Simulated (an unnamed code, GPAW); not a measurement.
# HfS2 (model structure) sheet: optical absorption

Aim: how much light one layer of HfS2 (model structure) absorbs, and at which energies. The cell was made here by substitution or stacking, whether or not such a phase is known. The cell is first relaxed with the unnamed code.

Method: DFT, RPBE, plane-wave PAW (GPAW data sets), scalar-relativistic, RPA, optical limit, in GPAW 26.7.0.

## (1) Set-up

The cell holds 3 atoms: 1 Hf and 2 S. Cell: a = 3.551 Å, b = 3.551 Å, c = 29.611 Å, α = 90.0°, β = 90.0°, γ = 120.0°. All Ti replaced by Hf in a single layer of TiS2. Vacuum lies along c. The height across the vacuum is the one that the program set for its solve, not the one typed.

## (2) Relaxation

Spectra hang on bond lengths, so the cell is first brought to its minimum.

This step: DFT, RPBE, plane-wave PAW, default files, scalar-relativistic, relaxation (unnamed code).

Input file input.yaml:

```yaml
crystal:
  lattice:
    - [3.55073497, 0.0, 0.0]
    - [-1.77536749, 3.07502668, 0.0]
    - [0.0, 0.0, 18.80316428]
  atoms:
    - { symbol: Hf, position: [0.0, 0.0, 0.50009571] }
    - { symbol: S, position: [0.66666667, 0.33333333, 0.57725939] }
    - { symbol: S, position: [0.33333333, 0.66666667, 0.42274061] }
  periodic: [true, true, false]
kpoints:
  mp_grid: { grid: [7, 7, 1] }
scf:
  occupations: { method: fermi_dirac, width: 0.05 }
hamiltonian:
  xc: rpbe
output:
  forces: true
  stress: true
relax:
  f_tol: 0.02
  max_steps: 50
  cell: {}
```

Started as:

```
dft run input.yaml --threads 1 --pin off --max-ram 4096MiB --backend cpu --events-out ev --progress --plain --runs-dir out
```

Numbers of over 12 decimals in the logs are rounded to 6 here.

What it wrote:

```text
Warning: crystal.periodic: the lattice vector that does not repeat stood 0.000° off the slab's normal, 18.803 Å along it as the deck builds it. The run solves the slab on a vector along the normal, 29.611 Å long, with every atom where it was (on the deck's vector they left 15.90 Å outside them, and the widest stretch free of ions among them is 1.45 Å). A fractional position that the run reports is one of the run's ce [...]
crystal.periodic: the lattice vector that does not repeat stood 0.000° off the slab's normal, 18.803 Å along it as the deck builds it. The run solves the slab on a vector along the normal, 29.611 Å long, with every atom where it was (on the deck's vector they left 15.90 Å outside them, and the widest stretch free of ions among them is 1.45 Å). A fractional position that the run reports is one of the run's cell, which [...]
Engine: dft, aarch64-unknown-linux-gnu
Pseudopotentials: kind: paw
Pseudopotential: Hf, paw, valence charge 26, recommended cutoff 420 eV (normal), Hf.paw
Pseudopotential: S, paw, valence charge 6, recommended cutoff 420 eV (normal), S.paw
Functional definition: RPBE
  parameter kappa = 0.804
  parameter beta = 0.066725
  exchange = rpbe_x(kappa = kappa, mu = beta*pi^2/3)
  correlation = pbe_c(beta = beta)
Crystal: 3 atoms, lattice volume = 323.310 Å³
Basis set: ecut = 420 eV, 6273 PW (Γ), exchange–correlation on 48×48×400 points (8 copies of the dense FFT grid, shifted against one another)
Bands: 23, of which v1, the nominal top of the filled ones, is band 19 counted from 1 (18 counted from 0)
Symmetry: 6 space group operations
Space group: P3m1 (ITA 156), of the structure as read, at distance tolerance 6.9e-5 Å
k-points: 8 of 49 (time reversal used)
Non-local potential: Hf, projectors of the file, l = 0: 3, l = 1: 2, l = 2: 2, l = 3: 3
Non-local potential: S, projectors of the file, l = 0: 2, l = 1: 2, l = 2: 2
PAW form: soft (Blöchl's): semilocal exchange-correlation on the pseudo side does not see the compensation charge
PAW frozen core: Hf, regenerated for the run's functional, and the local potential with it (the file was generated under x = pbe(κ = 0.804, μ = 0.219515), c = pbe(β = 0.066725))
PAW frozen core: S, regenerated for the run's functional, and the local potential with it (the file was generated under x = pbe(κ = 0.804, μ = 0.219515), c = pbe(β = 0.066725))
PAW one-centre angular grid: Hf, 590 points (default); XC on 64 Gauss nodes
PAW one-centre angular grid: S, 110 points (default); XC on 64 Gauss nodes
Initial density: superposition of atomic densities (neutral atoms: chi_scale 0, normalization atom), corrected by the library's trained network
Initial wavefunctions: pseudopotential atomic-orbital guess
Functional: x = rpbe, c = pbe(β = 0.066725)
SCF iter   1: F=—  HF=-17549.513137 eV  |F-HF|=—  |Δ(HF+E_count)|=         —  Δρ=1.28e-3  dr2=9.76e-3  ethr=1.77e-3  ⟨swp⟩=13.5  Hψ=1383  notcnv=0
preconditioner: auto → none  [insulator: Δε(μ)=1.163 eV  Ē_g=11.840 eV  σ=0.050 eV  W_gap=1.00  n_scr=16 (ndim 8)  ℏωp=11.3 eV  f_vac=0.782  D(μ)=0.00/eV (n_scr^D=0)  ε∞_Penn≈1.9]
SCF iter   2: F=—  HF=-17549.514256 eV  |F-HF|=—  |Δ(HF+E_count)|=   1.12e-3  Δρ=1.04e-3  dr2=1.12e-2  ethr=2.57e-5  ⟨swp⟩=3.8  Hψ=576  notcnv=0
SCF iter   3: F=—  HF=-17549.512379 eV  |F-HF|=—  |Δ(HF+E_count)|=   1.88e-3  Δρ=4.33e-4  dr2=4.72e-4  ethr=2.57e-5  ⟨swp⟩=2.6  Hψ=273  notcnv=0
SCF iter   4: F=—  HF=-17549.513075 eV  |F-HF|=—  |Δ(HF+E_count)|=   6.97e-4  Δρ=1.43e-4  dr2=4.42e-4  ethr=1.24e-6  ⟨swp⟩=3.0  Hψ=396  notcnv=0
SCF iter   5: F=—  HF=-17549.513179 eV  |F-HF|=—  |Δ(HF+E_count)|=   1.04e-4  Δρ=1.63e-4  dr2=9.54e-4  ethr=1.16e-6  ⟨swp⟩=3.4  Hψ=356  notcnv=0
SCF iter   6: F=—  HF=-17549.513078 eV  |F-HF|=—  |Δ(HF+E_count)|=   1.01e-4  Δρ=4.93e-5  dr2=5.55e-5  ethr=1.16e-6  ⟨swp⟩=2.4  Hψ=231  notcnv=0
SCF iter   7: F=—  HF=-17549.512995 eV  |F-HF|=—  |Δ(HF+E_count)|=   8.27e-5  Δρ=1.29e-5  dr2=2.16e-6  ethr=1.46e-7  ⟨swp⟩=3.0  Hψ=323  notcnv=0
SCF iter   8: F=—  HF=-17549.512996 eV  |F-HF|=—  |Δ(HF+E_count)|=   5.69e-7  Δρ=6.20e-6  dr2=1.98e-7  ethr=5.69e-9  ⟨swp⟩=3.0  Hψ=388  notcnv=0
SCF iter   9: F=-17549.512996 eV  HF=-17549.512996 eV  |F-HF|=5.07e-8  |Δ(HF+E_count)|=   2.35e-8  Δρ=3.40e-6  dr2=5.82e-8  ethr=2.63e-10  ⟨swp⟩=7.0  Hψ=974  notcnv=0
SCF 1 converged in 9 iterations: F = -17549.512996 eV  dr2 = 5.82e-8
  greatest PAW one-centre occupation: 0.999 electrons in one spin orbital (limit 2), on the Hf atom at site 0 (counted from 0), in its partial waves of l = 0
relax step   1: F+E_penalty+E_count = -17549.51299592 eV  Δ(F+E_penalty+E_count) = +0.000e0 eV  max|allowed force component| = 7.263e-1 eV/Å  Δτ_max = 0.0000 Å  P = +5.677 N/m  Ω = 323.310 Å³  fix = [c, alpha, beta]  reactions: c +0.000 N/m  (9 SCF iters, dr2 threshold 1.00e-7 eV, accepted)
Crystal: 3 atoms, lattice volume = 347.148 Å³
Basis set: ecut = 420 eV, 6771 PW (Γ), exchange–correlation on 48×48×400 points (8 copies of the dense FFT grid, shifted against one another)
Initial density: handed on by an earlier stage of this run
Initial wavefunctions: those handed on with the density
iter 1 solved again at ethr=3.42e-4 eV; its pass at ethr=3.10e-3 eV (dr2=1.30e-1 eV) is discarded
SCF iter   1: F=—  HF=-17549.673166 eV  |F-HF|=—  |Δ(HF+E_count)|=         —  Δρ=2.82e-3  dr2=1.35e-1  ethr=3.42e-4  ⟨swp⟩=2.1  Hψ=1443  notcnv=0
preconditioner: auto → none  [insulator: Δε(μ)=1.454 eV  Ē_g=11.678 eV  σ=0.050 eV  W_gap=1.00  n_scr=16 (ndim 8)  ℏωp=10.9 eV  f_vac=0.782  D(μ)=0.00/eV (n_scr^D=0)  ε∞_Penn≈1.9]
SCF iter   2: F=—  HF=-17549.679715 eV  |F-HF|=—  |Δ(HF+E_count)|=   6.55e-3  Δρ=3.40e-3  dr2=1.74e-1  ethr=3.42e-4  ⟨swp⟩=5.1  Hψ=461  notcnv=0
SCF iter   3: F=—  HF=-17549.643511 eV  |F-HF|=—  |Δ(HF+E_count)|=   3.62e-2  Δρ=5.54e-4  dr2=1.69e-3  ethr=3.42e-4  ⟨swp⟩=3.6  Hψ=353  notcnv=0
SCF iter   4: F=—  HF=-17549.644523 eV  |F-HF|=—  |Δ(HF+E_count)|=   1.01e-3  Δρ=4.63e-4  dr2=6.26e-3  ethr=4.46e-6  ⟨swp⟩=3.4  Hψ=481  notcnv=0
SCF iter   5: F=—  HF=-17549.643884 eV  |F-HF|=—  |Δ(HF+E_count)|=   6.39e-4  Δρ=2.03e-4  dr2=5.28e-4  ethr=4.46e-6  ⟨swp⟩=3.4  Hψ=322  notcnv=0
SCF iter   6: F=—  HF=-17549.643880 eV  |F-HF|=—  |Δ(HF+E_count)|=   3.93e-6  Δρ=6.22e-5  dr2=1.30e-5  ethr=1.39e-6  ⟨swp⟩=2.9  Hψ=313  notcnv=0
SCF iter   7: F=—  HF=-17549.643855 eV  |F-HF|=—  |Δ(HF+E_count)|=   2.56e-5  Δρ=2.44e-5  dr2=1.33e-6  ethr=3.43e-8  ⟨swp⟩=3.0  Hψ=433  notcnv=0
SCF iter   8: F=-17549.643856 eV  HF=-17549.643856 eV  |F-HF|=6.55e-9  |Δ(HF+E_count)|=   1.19e-6  Δρ=8.66e-6  dr2=1.44e-7  ethr=7.89e-10  ⟨swp⟩=7.4  Hψ=1017  notcnv=0
SCF 2 converged in 8 iterations: F = -17549.643856 eV  dr2 = 1.44e-7
relax step   2: F+E_penalty+E_count = -17549.64385590 eV  Δ(F+E_penalty+E_count) = -1.309e-1 eV  max|allowed force component| = 3.171e-1 eV/Å  Δτ_max = 0.0274 Å  P = -0.427 N/m  Ω = 347.148 Å³  energy of the carried Pulay correction = -8.241e-4 eV  fix = [c, alpha, beta]  reactions: c -0.000 N/m  (8 SCF iters, dr2 threshold 3.00e-7 eV, accepted)
Crystal: 3 atoms, lattice volume = 353.490 Å³
Basis set: ecut = 420 eV, 6927 PW (Γ), exchange–correlation on 48×48×400 points (8 copies of the dense FFT grid, shifted against one another)
iter 1 solved again at ethr=2.95e-5 eV; its pass at ethr=3.10e-3 eV (dr2=1.12e-2 eV) is discarded
SCF iter   1: F=—  HF=-17549.650713 eV  |F-HF|=—  |Δ(HF+E_count)|=         —  Δρ=1.25e-3  dr2=1.22e-2  ethr=2.95e-5  ⟨swp⟩=3.1  Hψ=1395  notcnv=0
preconditioner: auto → none  [insulator: Δε(μ)=1.551 eV  Ē_g=11.695 eV  σ=0.050 eV  W_gap=1.00  n_scr=16 (ndim 8)  ℏωp=10.8 eV  f_vac=0.785  D(μ)=0.00/eV (n_scr^D=0)  ε∞_Penn≈1.9]
SCF iter   2: F=—  HF=-17549.650060 eV  |F-HF|=—  |Δ(HF+E_count)|=   6.53e-4  Δρ=9.03e-4  dr2=9.62e-3  ethr=2.95e-5  ⟨swp⟩=3.2  Hψ=406  notcnv=0
SCF iter   3: F=—  HF=-17549.648024 eV  |F-HF|=—  |Δ(HF+E_count)|=   2.04e-3  Δρ=3.97e-4  dr2=5.96e-4  ethr=2.53e-5  ⟨swp⟩=2.5  Hψ=277  notcnv=0
SCF iter   4: F=—  HF=-17549.647995 eV  |F-HF|=—  |Δ(HF+E_count)|=   2.94e-5  Δρ=1.33e-4  dr2=2.90e-4  ethr=1.57e-6  ⟨swp⟩=3.5  Hψ=397  notcnv=0
SCF iter   5: F=—  HF=-17549.648087 eV  |F-HF|=—  |Δ(HF+E_count)|=   9.24e-5  Δρ=8.25e-5  dr2=4.06e-5  ethr=7.63e-7  ⟨swp⟩=2.4  Hψ=237  notcnv=0
SCF iter   6: F=—  HF=-17549.648087 eV  |F-HF|=—  |Δ(HF+E_count)|=   3.10e-7  Δρ=2.64e-5  dr2=3.25e-6  ethr=1.07e-7  ⟨swp⟩=3.1  Hψ=418  notcnv=0
SCF iter   7: F=—  HF=-17549.648086 eV  |F-HF|=—  |Δ(HF+E_count)|=   1.02e-6  Δρ=1.40e-5  dr2=7.84e-7  ethr=8.54e-9  ⟨swp⟩=2.8  Hψ=367  notcnv=0
SCF iter   8: F=-17549.648085 eV  HF=-17549.648085 eV  |F-HF|=8.40e-9  |Δ(HF+E_count)|=   3.99e-7  Δρ=4.11e-6  dr2=3.17e-8  ethr=7.89e-10  ⟨swp⟩=7.0  Hψ=1016  notcnv=0
SCF 3 converged in 8 iterations: F = -17549.648085 eV  dr2 = 3.17e-8
relax step   3: F+E_penalty+E_count = -17549.64808540 eV  Δ(F+E_penalty+E_count) = -4.229e-3 eV  max|allowed force component| = 1.579e-1 eV/Å  Δτ_max = 0.0574 Å  P = -0.208 N/m  Ω = 353.490 Å³  energy of the carried Pulay correction = -1.034e-3 eV  fix = [c, alpha, beta]  reactions: c -0.000 N/m  (8 SCF iters, dr2 threshold 3.00e-7 eV, accepted)
[...]
relax step   4: F+E_penalty+E_count = -17549.65311028 eV  Δ(F+E_penalty+E_count) = -5.025e-3 eV  max|allowed force component| = 1.261e-2 eV/Å  Δτ_max = 0.0232 Å  P = +0.002 N/m  Ω = 349.249 Å³  energy of the carried Pulay correction = -8.939e-4 eV  fix = [c, alpha, beta]  reactions: c +0.000 N/m  (7 SCF iters, dr2 threshold 3.00e-7 eV, accepted)
Basis set: ecut = 420 eV, 6807 PW (Γ), exchange–correlation on 50×50×400 points (8 copies of the dense FFT grid, shifted against one another)
Initial wavefunctions: pseudopotential atomic-orbital guess (no wavefunctions were taken with the density)
iter 1 solved again at ethr=1.32e-7 eV; its pass at ethr=3.10e-3 eV (dr2=5.00e-5 eV) is discarded
SCF iter   1: F=—  HF=-17549.654073 eV  |F-HF|=—  |Δ(HF+E_count)|=         —  Δρ=3.54e-5  dr2=5.90e-7  ethr=1.32e-7  ⟨swp⟩=5.6  Hψ=2220  notcnv=0
preconditioner: auto → none  [insulator: Δε(μ)=1.484 eV  Ē_g=11.694 eV  σ=0.050 eV  W_gap=1.00  n_scr=16 (ndim 8)  ℏωp=10.9 eV  f_vac=0.783  D(μ)=0.00/eV (n_scr^D=0)  ε∞_Penn≈1.9]
SCF iter   2: F=—  HF=-17549.654043 eV  |F-HF|=—  |Δ(HF+E_count)|=   2.96e-5  Δρ=2.27e-5  dr2=8.82e-7  ethr=1.55e-9  ⟨swp⟩=4.4  Hψ=593  notcnv=0
SCF iter   3: F=—  HF=-17549.654045 eV  |F-HF|=—  |Δ(HF+E_count)|=   1.49e-6  Δρ=1.19e-5  dr2=3.39e-7  ethr=1.55e-9  ⟨swp⟩=2.2  Hψ=349  notcnv=0
SCF iter   4: F=—  HF=-17549.654046 eV  |F-HF|=—  |Δ(HF+E_count)|=   1.00e-6  Δρ=7.09e-6  dr2=4.16e-7  ethr=8.93e-10  ⟨swp⟩=3.4  Hψ=315  notcnv=0
SCF iter   5: F=—  HF=-17549.654046 eV  |F-HF|=—  |Δ(HF+E_count)|=   3.29e-7  Δρ=4.48e-6  dr2=1.26e-7  ethr=8.93e-10  ⟨swp⟩=2.4  Hψ=239  notcnv=0
SCF iter   6: F=—  HF=-17549.654046 eV  |F-HF|=—  |Δ(HF+E_count)|=   1.50e-7  Δρ=2.50e-6  dr2=1.92e-8  ethr=3.31e-10  ⟨swp⟩=2.4  Hψ=276  notcnv=0
SCF iter   7: F=—  HF=-17549.654046 eV  |F-HF|=—  |Δ(HF+E_count)|=   1.27e-7  Δρ=7.13e-7  dr2=4.34e-10  ethr=5.06e-11  ⟨swp⟩=3.6  Hψ=370  notcnv=0
SCF iter   8: F=—  HF=-17549.654046 eV  |F-HF|=—  |Δ(HF+E_count)|=   2.03e-8  Δρ=2.01e-7  dr2=1.62e-10  ethr=1.14e-12  ⟨swp⟩=3.0  Hψ=457  notcnv=0
SCF iter   9: F=-17549.654046 eV  HF=-17549.654046 eV  |F-HF|=5.46e-11  |Δ(HF+E_count)|=   3.30e-9  Δρ=2.56e-8  dr2=2.49e-12  ethr=1.00e-12  ⟨swp⟩=8.6  Hψ=1362  notcnv=0
SCF 5 converged in 9 iterations: F = -17549.654046 eV  dr2 = 2.49e-12
relax step   5: F+E_penalty+E_count = -17549.65404619 eV  Δ(F+E_penalty+E_count) = -9.359e-4 eV  max|allowed force component| = 1.214e-2 eV/Å  Δτ_max = 0.0000 Å  P = +0.004 N/m  Ω = 349.249 Å³  fix = [c, alpha, beta]  reactions: c +0.000 N/m  stress off target by 3.71e-3 N/m on what of the cell is left free  SCF on the basis re-selected at this cell (its energy is not comparable with the rows above)  (9 SCF iters)
basis re-selected at this cell: Δ(F+E_penalty+E_count) = -9.359e-4 eV, ΔP = +0.002 N/m vs the last step (what re-selecting the basis moved, of the pressure what is left beyond the Pulay correction that the steps carried, after the strain that the cell walked since its last selection, with what the two solves' SCF thresholds leave and, on support functions, any second-order correction that the steps lacked; it is no measure of the basis error at this ecutwfc). The dense FFT grid was sized anew with the basis: this SCF ran on 25×25×200 points, the steps before it on 24×24×200, so part of this shift can come from that change (see relax.cell in the input reference). [rest of the remark cut]
SCF converged after 9 iterations
Free energy (F): -17549.654046 eV
Harris-Foulkes:  -17549.654046 eV  (|F-HF|=5.46e-11)
Internal energy: -17549.654046 eV  (E = F + TS)
E sigma→0 (E₀):  -17549.654046 eV
Entropy (-TS):   -0.000000 eV (-0.000 meV/atom)
Fermi energy:    -5.702775 eV
--- Per-component energies (eV) ---
  E_band       = -792.085561
  E_kinetic    = 631.417018
  E_local      = -76295.990143  (includes V_loc(G=0)·N_el)
  E_nonlocal   = -1189.720761
  E_hartree    = 37541.629553
  E_xc         = -494.067704
  E_vxc        = -439.198908  (∫ρ·V_xc dr)
  E_paw        = -8145.354990  (= ΣΔE_a)
  E_vpaw       = 1418.148295  (= ΣTr[D̂ρ^β])
  E_aug_tail   = 0.000002  (compensation charges beyond the density's cutoff)
  E_ewald      = 30402.692092
  E_core_change = -0.259113  (= ΣΔE_core)
  E_smearing   = -0.000000  (= −TS)
  E_closure    = 0.000000  (closes the sum)
  Σ components = -17549.654046   (vs F -17549.654046, Δ=0.00e0)
--- Forces (eV/Å), atoms counted from 1 ---
  atom   1  Hf     0.00000000     0.00000000     0.00006585
  atom   2  S      0.00000000    -0.00000000     0.01207575
  atom   3  S     -0.00000000     0.00000000    -0.01214177
  max |Σ_I F_I| component: 1.77e-7 eV/Å
--- 2D stress c σ (N/m, compression-positive) ---
        0.003710       0.000000      -0.000000
        0.000000       0.003710       0.000000
       -0.000000       0.000000       0.000000
  P = ½ c Tr σ = 0.0037 N/m
--- Relaxed structure (4 steps of the walk, 4 accepted, 1 SCFs on fresh bases) ---
  F+E_penalty+E_count = -17549.65404619 eV   max|allowed force component| = 1.214e-2 eV/Å   (the final SCF, on the basis selected at the relaxed cell)
  cell:  # Å, volume = 349.2486 Å³
    - [3.690424, 3.0003190160713003e-9, 0]
    - [-1.845212, 3.196001, 0]
    - [0, 0, 29.610884]
  atoms:
    - { symbol: Hf, position: [0, 0, 0.317524] }
    - { symbol: S, position: [0.666667, 0.333333, 0.366330] }
    - { symbol: S, position: [0.333333, 0.666667, 0.268719] }
```

Elapsed: 28 s, on 1 thread of Arm Neoverse V1, shared host; peak memory 0.44 GiB.

With the open boundary the program solves in a cell lengthened to 29.6 Å along the normal; volumes below are of that cell.

Relaxation path:

```csv
step,energy less that of the first step (eV),largest force component (eV/Å),volume (Å³)
1,0.0000,0.7263,323.31
2,-0.1309,0.3171,347.15
3,-0.1351,0.1579,353.49
4,-0.1401,0.0126,349.25
5*,-0.1410,0.0121,349.25
```

Relaxation steps marked * repeat the geometry before them on a plane-wave basis chosen anew for their cell, so energy and pressure can jump there.

The run keeps the 6 symmetry operations that it works with, so distortions that break them were not tested.

```csv
cell as run,before,after,change
a (Å),3.551,3.690,+3.9 %
b (Å),3.551,3.690,+3.9 %
```

The relaxed structure:

```xyz
3
Lattice="3.6904 0.0000 0.0000 -1.8452 3.1960 0.0000 0.0000 0.0000 29.6109" Properties=species:S:1:pos:R:3
Hf    0.0000    0.0000    9.4022
S     1.8452    1.0653   10.8474
S     0.0000    2.1307    7.9570
```

The relaxation ends with a largest force component of 0.012 eV/Å.

(Continued in part 2 of 2.)

[Machine, clock and banner lines and Python warnings are left out of the logs.]

[Logs are printed without paths, hosts, clocks, repeated set-up lines and the standing remarks that a program may print on its own settings, such as how far it seeks lower states.]

[Hosts, paths, dates, database ids (printed as entryN), source tags and the programs' standing remarks are cut or masked in the printed files.]
